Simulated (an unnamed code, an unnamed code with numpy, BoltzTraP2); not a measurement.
**Strain and the band edges of BaAlSiH**

Wanted: volume and shear deformation potentials of BaAlSiH, with elastic constants from the same runs. The cell was relaxed beforehand at this level; its volume lies 7.6 % under that of the starting entry.

Main program and level: unnamed code; DFT LDA, scalar-relativistic, plane waves, PAW.

Report form: the programs' logs are mostly left out.

## 1. The structure

The structure is trigonal, space group P3m1 (No. 156). Conventional cell: a = 4.268 Å, b = 4.268 Å, c = 5.017 Å, α = 90.00°, β = 90.00°, γ = 120.00°. Nearest to Ba lie 3 H at 2.53 Å and 3 Si at 3.38 Å and 3 Al at 3.39 Å. Nearest to Al lie 1 H at 1.74 Å and 3 Si at 2.49 Å. Nearest to Si lie 3 Al at 2.49 Å and 3 H at 3.24 Å and 3 Ba at 3.38 Å. Nearest to H lie 1 Al at 1.74 Å and 3 Ba at 2.53 Å. Farther neighbours are not listed.

## 2. Tight relaxation

The runs that follow take small differences, which need a base closer to rest than an ordinary relaxation gives.

Contents of input.yaml:

```yaml
crystal:
  lattice:
    - [4.2675821605, 0.0, 0.0]
    - [-2.1337910802, 3.6958345637, 0.0]
    - [0.0, 0.0, 5.0170825539]
  atoms:
    - { symbol: Ba, position: [0.0, 0.0, 0.0051501861] }
    - { symbol: Al, position: [0.6666666667, 0.3333333333, 0.4698907594] }
    - { symbol: Si, position: [0.3333333333, 0.6666666667, 0.5443505723] }
    - { symbol: H, position: [0.6666666667, 0.3333333333, 0.1235094823] }
kpoints:
  mp_grid: { grid: [9, 9, 8] }
hamiltonian:
  xc: lda
scf:
  occupations: { method: fixed }
output:
  forces: true
  stress: true
  eigenvalues: true
relax:
  adjacent_minimum: "off"
  f_tol: 0.001
  max_steps: 60
  cell: { stress_tol: 0.01 }
```

Launch:

```
> dft run input.yaml --threads 2 --pin off --max-ram 5120MiB --backend cpu --events-out ev --progress --plain --runs-dir out
```

Run time: 22 s. Hardware: 2 threads of Arm Neoverse V2, shared host; peak memory 0.43 GiB.

Little changed from the start: no atom moved by 0.005 Å and no cell edge by 0.1 %.

This step gave:

* free energy: -6918.7703 eV
* pressure: -0.004706 GPa
* energy per atom: -1729.6926 eV
* volume per atom: 19.78 Å³
* VBM k: 0, 0, -0.5
* CBM k: 0, 0.4444, 0.125
* gap on the ground-state mesh: 0.6327 eV
* direct gap on the ground-state mesh: 1.263 eV

## 3. Effective masses

Central differences along 13 directions give the curvature at each extremum. Two step lengths are used, which the caption names.

Contents of input.yaml:

```yaml
crystal:
  lattice:
    - [4.2673325918, 0.0, 0.0]
    - [-2.1336662959, 3.6956184309, 0.0]
    - [0.0, 0.0, 5.0158353459]
  atoms:
    - { symbol: Ba, position: [0.0, 0.0, 0.0052695987] }
    - { symbol: Al, position: [0.6666666667, 0.3333333333, 0.469830063] }
    - { symbol: Si, position: [0.3333333333, 0.6666666667, 0.5444254586] }
    - { symbol: H, position: [0.6666666667, 0.3333333333, 0.1233758799] }
kpoints:
  mp_grid: { grid: [9, 9, 8] }
hamiltonian:
  xc: lda
scf:
  occupations: { method: gaussian, width: 0.01 }
  n_extra_bands: 10
output:
  eigenvalues: true
  eigenstates:
    kpoints:
      - [0.0, 0.453529729, 0.176087352]
      - [0.005433337, 0.45081306, 0.176087352]
      - [0.0, 0.458235136, 0.176087352]
      - [0.0, 0.453529729, 0.182473712]
      - [0.003841949, 0.45493598, 0.176087352]
      - [0.003841949, 0.448281529, 0.176087352]
      - [0.003841949, 0.451608754, 0.18060319]
      - [0.003841949, 0.451608754, 0.171571513]
      [... 204 more points cut here ...]
checkpoint:
  read: start.run
  write: ck
  compress: false
  write_wavefunctions: false
  write_every: 100000
```

It took 16 s on 2 threads; peak memory 0.43 GiB.

This step gave:

| Item | Value |
| --- | --- |
| gap | 0.5964 eV |
| least direct gap at the extrema | 1.214 eV |

Principal masses from central differences at 0.008 and 0.03 1/Å; none where several bands meet, where no mass tensor could be fitted or where the gap at the point is too small for a parabola. Band extrema:

| band | point | k1 | k2 | k3 | valleys in the zone | degeneracy | E - E_VBM (eV) | direct gap there (eV) | m1 (m_e) | m2 (m_e) | m3 (m_e) | DOS mass of one valley (m_e) | conductivity mass (m_e) | non-parabolicity (1/eV) |
| --- | --- | --- | --- | --- | --- | --- | --- | --- | --- | --- | --- | --- | --- | --- |
| conduction | (0,0.45,0.18) | 0 | 0.4535 | 0.1761 | 6 | 1 | 0.5964 | 1.214 | 0.141 | 0.329 | 0.866 | 0.342 | 0.265 | - |
| conduction | Γ | 0 | 0 | 0 | 1 | 1 | 1.251 | 1.918 | 0.141 | 0.141 | 1.06 | 0.276 | 0.198 | - |
| valence | A | 0 | 0 | -0.5 | 1 | 1 | 0 | 1.648 | - | - | - | - | - | - |
| valence | H | 0.3333 | 0.3333 | -0.5 | 2 | 1 | -0.444 | 3.569 | 0.77 | 0.77 | 1.65 | 0.993 | 0.937 | - |

The refined gap is 0.596 eV, 36 meV under the value on the ground-state mesh, which misses an extremum. Spin–orbit coupling is left out, and with these heavy atoms it can move the edges and change the masses.

## 4. Strained cell: uniform, +0.5 %

Uniform scaling of the cell gives the volume potentials and the stiffness against it.

The cell differs from the one that the last finished run ended in (a 4.267 → 4.289 Å, b 4.267 → 4.289 Å, c 5.016 → 5.041 Å).

Contents of input.yaml:

```yaml
crystal:
  lattice:
    - [4.2886692548, 0.0, 0.0]
    - [-2.1443346274, 3.7140965231, 0.0]
    - [0.0, 0.0, 5.0409145226]
  atoms:
    - { symbol: Ba, position: [0.0, 0.0, 0.0052695987] }
    - { symbol: Al, position: [0.6666666667, 0.3333333333, 0.469830063] }
    - { symbol: Si, position: [0.3333333333, 0.6666666667, 0.5444254586] }
    - { symbol: H, position: [0.6666666667, 0.3333333333, 0.1233758799] }
kpoints:
  mp_grid: { grid: [6, 6, 4] }
hamiltonian:
  xc: lda
scf:
  occupations: { method: gaussian, width: 0.01 }
  n_extra_bands: 7
output:
  forces: true
  stress: true
  eigenvalues: true
  eigenstates:
    kpoints:
      - [-0.453529729, 0.453529729, -0.176087352]
      - [0.0, -0.453529729, -0.176087352]
      - [-0.453529729, 0.0, 0.176087352]
      - [0.0, 0.0, 0.0]
      - [0.0, 0.0, 0.5]
  write_potential: true
  volumetric_format: npy
relax:
  adjacent_minimum: "off"
  f_tol: 0.002
  max_steps: 30
```

Wall time 10 s (2 threads); peak memory 0.36 GiB.

Relaxation path:

| step | energy less that of the first step (eV) | largest force component (eV/Å) |
| --- | --- | --- |
| 1 | 0.0000 | 0.0427 |
| 2 | -0.0001 | 0.0181 |
| 3 | 0.0000 | 0.0256 |
| 4 | -0.0001 | 0.0181 |
| 5 | 0.0000 | 0.0256 |
| 6 | -0.0002 | 0.0074 |
| 7 | -0.0002 | 0.0006 |

Relaxation steps 3, 5 were tried and not accepted.

The run keeps the 6 symmetry operations that it works with, so distortions that break them were not tested.

Final coordinates:

```xyz
4
Lattice="4.2887 0.0000 0.0000 -2.1443 3.7141 0.0000 0.0000 0.0000 5.0409" Properties=species:S:1:pos:R:3 pbc="T T T"
Ba    0.0000    0.0000    0.0248
Al    2.1443    1.2380    2.3663
Si    0.0000    2.4761    2.7424
H     2.1443    1.2380    0.6278
```

A gap read on the k-mesh alone can miss the band edges.

From the run's Fermi level; bands 1 to 9 are filled. Levels at the listed points:

| k1 | k2 | k3 | band 7 (eV) | band 8 (eV) | band 9 (eV) | band 10 (eV) | band 11 (eV) | band 12 (eV) |
| --- | --- | --- | --- | --- | --- | --- | --- | --- |
| -0.4535 | 0.4535 | -0.1761 | -3.244 | -1.725 | -0.9406 | 0.2506 | 2.202 | 2.992 |
| 0 | -0.4535 | -0.1761 | -3.244 | -1.725 | -0.9406 | 0.2506 | 2.202 | 2.992 |
| -0.4535 | 0 | 0.1761 | -3.244 | -1.725 | -0.9406 | 0.2506 | 2.202 | 2.992 |
| 0 | 0 | 0 | -1.062 | -0.9965 | -0.9965 | 0.8685 | 2.67 | 2.67 |
| 0 | 0 | 0.5 | -0.6179 | -0.6179 | -0.3454 | 1.307 | 1.307 | 1.472 |

The pressure is -0.88 GPa.

## 5. Strained cell: uniform, -0.5 %

The opposite sign, so that central differences cancel the even orders.

The cell differs from the one that the last finished run ended in (a 4.289 → 4.246 Å, b 4.289 → 4.246 Å, c 5.041 → 4.991 Å).

Edit input.yaml of step 4 so:

```diff
@@ -2,5 +2,5 @@
   lattice:
-    - [4.2886692548, 0.0, 0.0]
-    - [-2.1443346274, 3.7140965231, 0.0]
-    - [0.0, 0.0, 5.0409145226]
+    - [4.2459959288, 0.0, 0.0]
+    - [-2.1229979644, 3.6771403388, 0.0]
+    - [0.0, 0.0, 4.9907561692]
   atoms:
```

Run time: 6.4 s. Hardware: 2 threads; peak memory 0.36 GiB.

Hardly anything moved in the relaxation; the energy changed by under 0.2 meV an atom.

From the run's Fermi level; bands 1 to 9 are filled. Levels at the listed points:

| k1 | k2 | k3 | band 7 (eV) | band 8 (eV) | band 9 (eV) | band 10 (eV) | band 11 (eV) | band 12 (eV) |
| --- | --- | --- | --- | --- | --- | --- | --- | --- |
| -0.4535 | 0.4535 | -0.1761 | -3.28 | -1.763 | -0.9929 | 0.2443 | 2.257 | 3.021 |
| 0 | -0.4535 | -0.1761 | -3.28 | -1.763 | -0.9929 | 0.2443 | 2.257 | 3.021 |
| -0.4535 | 0 | 0.1761 | -3.28 | -1.763 | -0.9929 | 0.2443 | 2.257 | 3.021 |
| 0 | 0 | 0 | -1.072 | -1.032 | -1.032 | 0.9314 | 2.693 | 2.693 |
| 0 | 0 | 0.5 | -0.6395 | -0.6395 | -0.3537 | 1.293 | 1.293 | 1.632 |

The pressure is 0.94 GPa.

## 6. Strained cell: along x, +0.5 %

A stretch along x gives the potentials and stresses for that axis.

The cell differs from the one that the last finished run ended in (a 4.246 → 4.289 Å, b 4.246 → 4.273 Å, c 4.991 → 5.016 Å).

Edit input.yaml of step 5 so:

```diff
@@ -2,5 +2,5 @@
   lattice:
-    - [4.2459959288, 0.0, 0.0]
-    - [-2.1229979644, 3.6771403388, 0.0]
-    - [0.0, 0.0, 4.9907561692]
+    - [4.2886692548, 0.0, 0.0]
+    - [-2.1443346274, 3.6956184309, 0.0]
+    - [0.0, 0.0, 5.0158353459]
   atoms:
```

It took 15 s on 2 threads; peak memory 0.4 GiB.

No atom moved by 0.005 Å in the relaxation.

From the run's Fermi level; bands 1 to 9 are filled. Levels at the listed points:

| k1 | k2 | k3 | band 7 (eV) | band 8 (eV) | band 9 (eV) | band 10 (eV) | band 11 (eV) | band 12 (eV) |
| --- | --- | --- | --- | --- | --- | --- | --- | --- |
| -0.4535 | 0.4535 | -0.1761 | -3.246 | -1.725 | -0.9496 | 0.2606 | 2.229 | 3.016 |
| 0 | -0.4535 | -0.1761 | -3.244 | -1.761 | -0.9511 | 0.2336 | 2.228 | 2.99 |
| -0.4535 | 0 | 0.1761 | -3.246 | -1.725 | -0.9496 | 0.2606 | 2.229 | 3.016 |
| 0 | 0 | 0 | -1.052 | -1.03 | -0.9962 | 0.8798 | 2.665 | 2.688 |
| 0 | 0 | 0.5 | -0.6404 | -0.6149 | -0.3389 | 1.281 | 1.304 | 1.522 |

## 7. Strained cell: along x, -0.5 %

The cell differs from the one that the last finished run ended in (a 4.289 → 4.246 Å, b 4.273 → 4.262 Å, γ 120.1 → 119.9°).

Edit input.yaml of step 6 so:

```diff
@@ -2,4 +2,4 @@
   lattice:
-    - [4.2886692548, 0.0, 0.0]
-    - [-2.1443346274, 3.6956184309, 0.0]
+    - [4.2459959288, 0.0, 0.0]
+    - [-2.1229979644, 3.6956184309, 0.0]
     - [0.0, 0.0, 5.0158353459]
```

The job ended after 17 s (2 threads; peak memory 0.4 GiB; 33 s of CPU time).

Hardly anything moved in the relaxation; the energy changed by under 0.2 meV an atom.

From the run's Fermi level; bands 1 to 9 are filled. Levels at the listed points:

| k1 | k2 | k3 | band 7 (eV) | band 8 (eV) | band 9 (eV) | band 10 (eV) | band 11 (eV) | band 12 (eV) |
| --- | --- | --- | --- | --- | --- | --- | --- | --- |
| -0.4535 | 0.4535 | -0.1761 | -3.268 | -1.753 | -0.9734 | 0.2444 | 2.24 | 3.007 |
| 0 | -0.4535 | -0.1761 | -3.271 | -1.716 | -0.9716 | 0.2711 | 2.241 | 3.034 |
| -0.4535 | 0 | 0.1761 | -3.268 | -1.753 | -0.9734 | 0.2444 | 2.24 | 3.007 |
| 0 | 0 | 0 | -1.073 | -1.023 | -0.9876 | 0.9302 | 2.685 | 2.708 |
| 0 | 0 | 0.5 | -0.6333 | -0.6061 | -0.3499 | 1.295 | 1.33 | 1.601 |

## 8. Strained cell: along z, +0.5 %

A stretch along z gives the potentials and stresses for that axis.

The cell differs from the one that the last finished run ended in (a 4.246 → 4.267 Å, c 5.016 → 5.041 Å; other edges change by under 0.2 %).

Edit input.yaml of step 7 so:

```diff
@@ -2,5 +2,5 @@
   lattice:
-    - [4.2459959288, 0.0, 0.0]
-    - [-2.1229979644, 3.6956184309, 0.0]
-    - [0.0, 0.0, 5.0158353459]
+    - [4.2673325918, 0.0, 0.0]
+    - [-2.1336662959, 3.6956184309, 0.0]
+    - [0.0, 0.0, 5.0409145226]
   atoms:
```

The job ended after 8 s (2 threads; peak memory 0.36 GiB; 15 s of CPU time).

From the run's Fermi level; bands 1 to 9 are filled. Levels at the listed points:

| k1 | k2 | k3 | band 7 (eV) | band 8 (eV) | band 9 (eV) | band 10 (eV) | band 11 (eV) | band 12 (eV) |
| --- | --- | --- | --- | --- | --- | --- | --- | --- |
| -0.4535 | 0.4535 | -0.1761 | -3.264 | -1.725 | -0.9597 | 0.2559 | 2.217 | 3.003 |
| 0 | -0.4535 | -0.1761 | -3.264 | -1.725 | -0.9597 | 0.2559 | 2.217 | 3.003 |
| -0.4535 | 0 | 0.1761 | -3.264 | -1.725 | -0.9597 | 0.2559 | 2.217 | 3.003 |
| 0 | 0 | 0 | -1.08 | -0.9852 | -0.9852 | 0.9227 | 2.693 | 2.693 |
| 0 | 0 | 0.5 | -0.6066 | -0.6066 | -0.3527 | 1.329 | 1.329 | 1.556 |

## 9. Strained cell: along z, -0.5 %

The same strain reversed: the difference of the two runs gives the linear term.

The cell differs from the one that the last finished run ended in (c 5.041 → 4.991 Å).

Edit input.yaml of step 8 so:

```diff
@@ -4,3 +4,3 @@
     - [-2.1336662959, 3.6956184309, 0.0]
-    - [0.0, 0.0, 5.0409145226]
+    - [0.0, 0.0, 4.9907561692]
   atoms:
```

Wall time 10 s (2 threads); peak memory 0.36 GiB.

From the run's Fermi level; bands 1 to 9 are filled. Levels at the listed points:

| k1 | k2 | k3 | band 7 (eV) | band 8 (eV) | band 9 (eV) | band 10 (eV) | band 11 (eV) | band 12 (eV) |
| --- | --- | --- | --- | --- | --- | --- | --- | --- |
| -0.4535 | 0.4535 | -0.1761 | -3.26 | -1.763 | -0.9735 | 0.2389 | 2.242 | 3.009 |
| 0 | -0.4535 | -0.1761 | -3.26 | -1.763 | -0.9735 | 0.2389 | 2.242 | 3.009 |
| -0.4535 | 0 | 0.1761 | -3.26 | -1.763 | -0.9735 | 0.2389 | 2.242 | 3.009 |
| 0 | 0 | 0 | -1.055 | -1.044 | -1.044 | 0.8773 | 2.669 | 2.669 |
| 0 | 0 | 0.5 | -0.6513 | -0.6513 | -0.3459 | 1.27 | 1.27 | 1.546 |

## 10. Deformation potentials

Levels of different cells share no zero. Differences between bands need none; single edges are taken against the potential at the nuclei and a deep semicore band.

This step: DFT LDA, scalar-relativistic, plane waves, PAW (unnamed code with numpy post-processing).

This step gave:

| Quantity | Value |
| --- | --- |
| modulus for uniform scaling (Voigt) | 60.7 GPa |
| conduction volume potential | 2.565 eV, from the deepest semicore band |
| valence volume potential | 2.63 eV, from the deepest semicore band |
| longitudinal constants | 143.2, 143.2, 66.9 GPa, along x, y and z of the run's Cartesian frame, ions relaxed |
| effective acoustic potentials | 3.97, 2.58 eV, electrons and holes, as the scattering model takes them: the volume part, with a shear part where a uniaxial potential or b and d were obtained; below cubic symmetry the r.m.s. over the strain directions that were run, each counted once |
| bulk modulus | 52.9 GPa |
| volume deformation potential of the gap | -0.065 eV, dE_gap/dlnV |
| pressure coefficient of the gap | -18.4 meV/GPa |

Central differences at +-0.005; hydro per unit volume strain; mean over a degenerate set; potential at the nuclei: smooth potential under a Gaussian of 0.2 Å, mean over atoms; neither reference gives absolute potentials. Deformation, by row:

| strain | band | point | kx (Å⁻¹) | ky (Å⁻¹) | kz (Å⁻¹) | dE/d(strain), from the electrostatic potential at the nuclei (eV) | the same from the deepest semicore band (eV) | lowest branch less the mean (eV) | highest branch less the mean (eV) |
| --- | --- | --- | --- | --- | --- | --- | --- | --- | --- |
| hydro | conduction | (0,0.45,0.18) | -0.668 | 0.386 | -0.221 | 1.305 | 2.565 | - | - |
| hydro | conduction | Γ | 0 | 0 | 0 | -1.008 | 0.252 | - | - |
| hydro | valence | A | 0 | 0 | -0.626 | 1.37 | 2.63 | - | - |
| xx | conduction | (0,0.45,0.18) | -0.668 | 0.386 | -0.221 | 2.987 | 3.239 | - | - |
| xx | conduction | (0,0.45,0.18) | 0 | -0.771 | -0.221 | -2.385 | -2.132 | - | - |
| xx | conduction | Γ | 0 | 0 | 0 | -3.675 | -3.423 | - | - |
| xx | valence | A | 0 | 0 | -0.626 | 2.474 | 2.727 | - | - |
| zz | conduction | (0,0.45,0.18) | -0.668 | 0.386 | -0.221 | 1.529 | 4.802 | - | - |
| zz | conduction | Γ | 0 | 0 | 0 | 4.373 | 7.646 | - | - |
| zz | valence | A | 0 | 0 | -0.626 | -0.845 | 2.429 | - | - |

One per cent more volume, by uniform scaling, moves the gap of 0.60 eV by -1 meV.

## 11. What came out

- modulus for uniform scaling (Voigt): 60.7 GPa
- conduction volume potential: 2.565 eV, from the deepest semicore band
- valence volume potential: 2.63 eV, from the deepest semicore band
- longitudinal constants: 143.2, 143.2, 66.9 GPa, along x, y and z of the run's Cartesian frame, ions relaxed
- effective acoustic potentials: 3.97, 2.58 eV, electrons and holes, as the scattering model takes them: the volume part, with a shear part where a uniaxial potential or b and d were obtained; below cubic symmetry the r.m.s. over the strain directions that were run, each counted once
- bulk modulus: 52.9 GPa
- volume deformation potential of the gap: -0.065 eV, dE_gap/dlnV
- pressure coefficient of the gap: -18.4 meV/GPa

The gap changes by -0.07 eV per unit of uniform volume strain, and by -18 meV per GPa of hydrostatic pressure. The gap hardly moves with uniform scaling of the cell. Pressure strains the axes unevenly, so the pressure coefficient follows from the strain along each axis and is not the volume potential over the bulk modulus. Differences between bands need no reference. Shifts of a single edge depend on the reference, and neither one used here is absolute. Spin–orbit coupling is left out, which can shift and split bands of the heavier elements. Below cubic symmetry pressure strains the axes unequally, so the pressure coefficient is built from the potentials along the axes and differs from −a/B.

[Launcher and loader lines and one remark on files are left out of these logs.]

[Logs are printed without paths, hosts, clocks, repeated set-up lines and the standing remarks that a program may print on its own settings, such as how far it seeks lower states.]

[Hosts, paths, dates, database ids (printed as entryN), source tags and the programs' standing remarks are cut or masked in the printed files.]
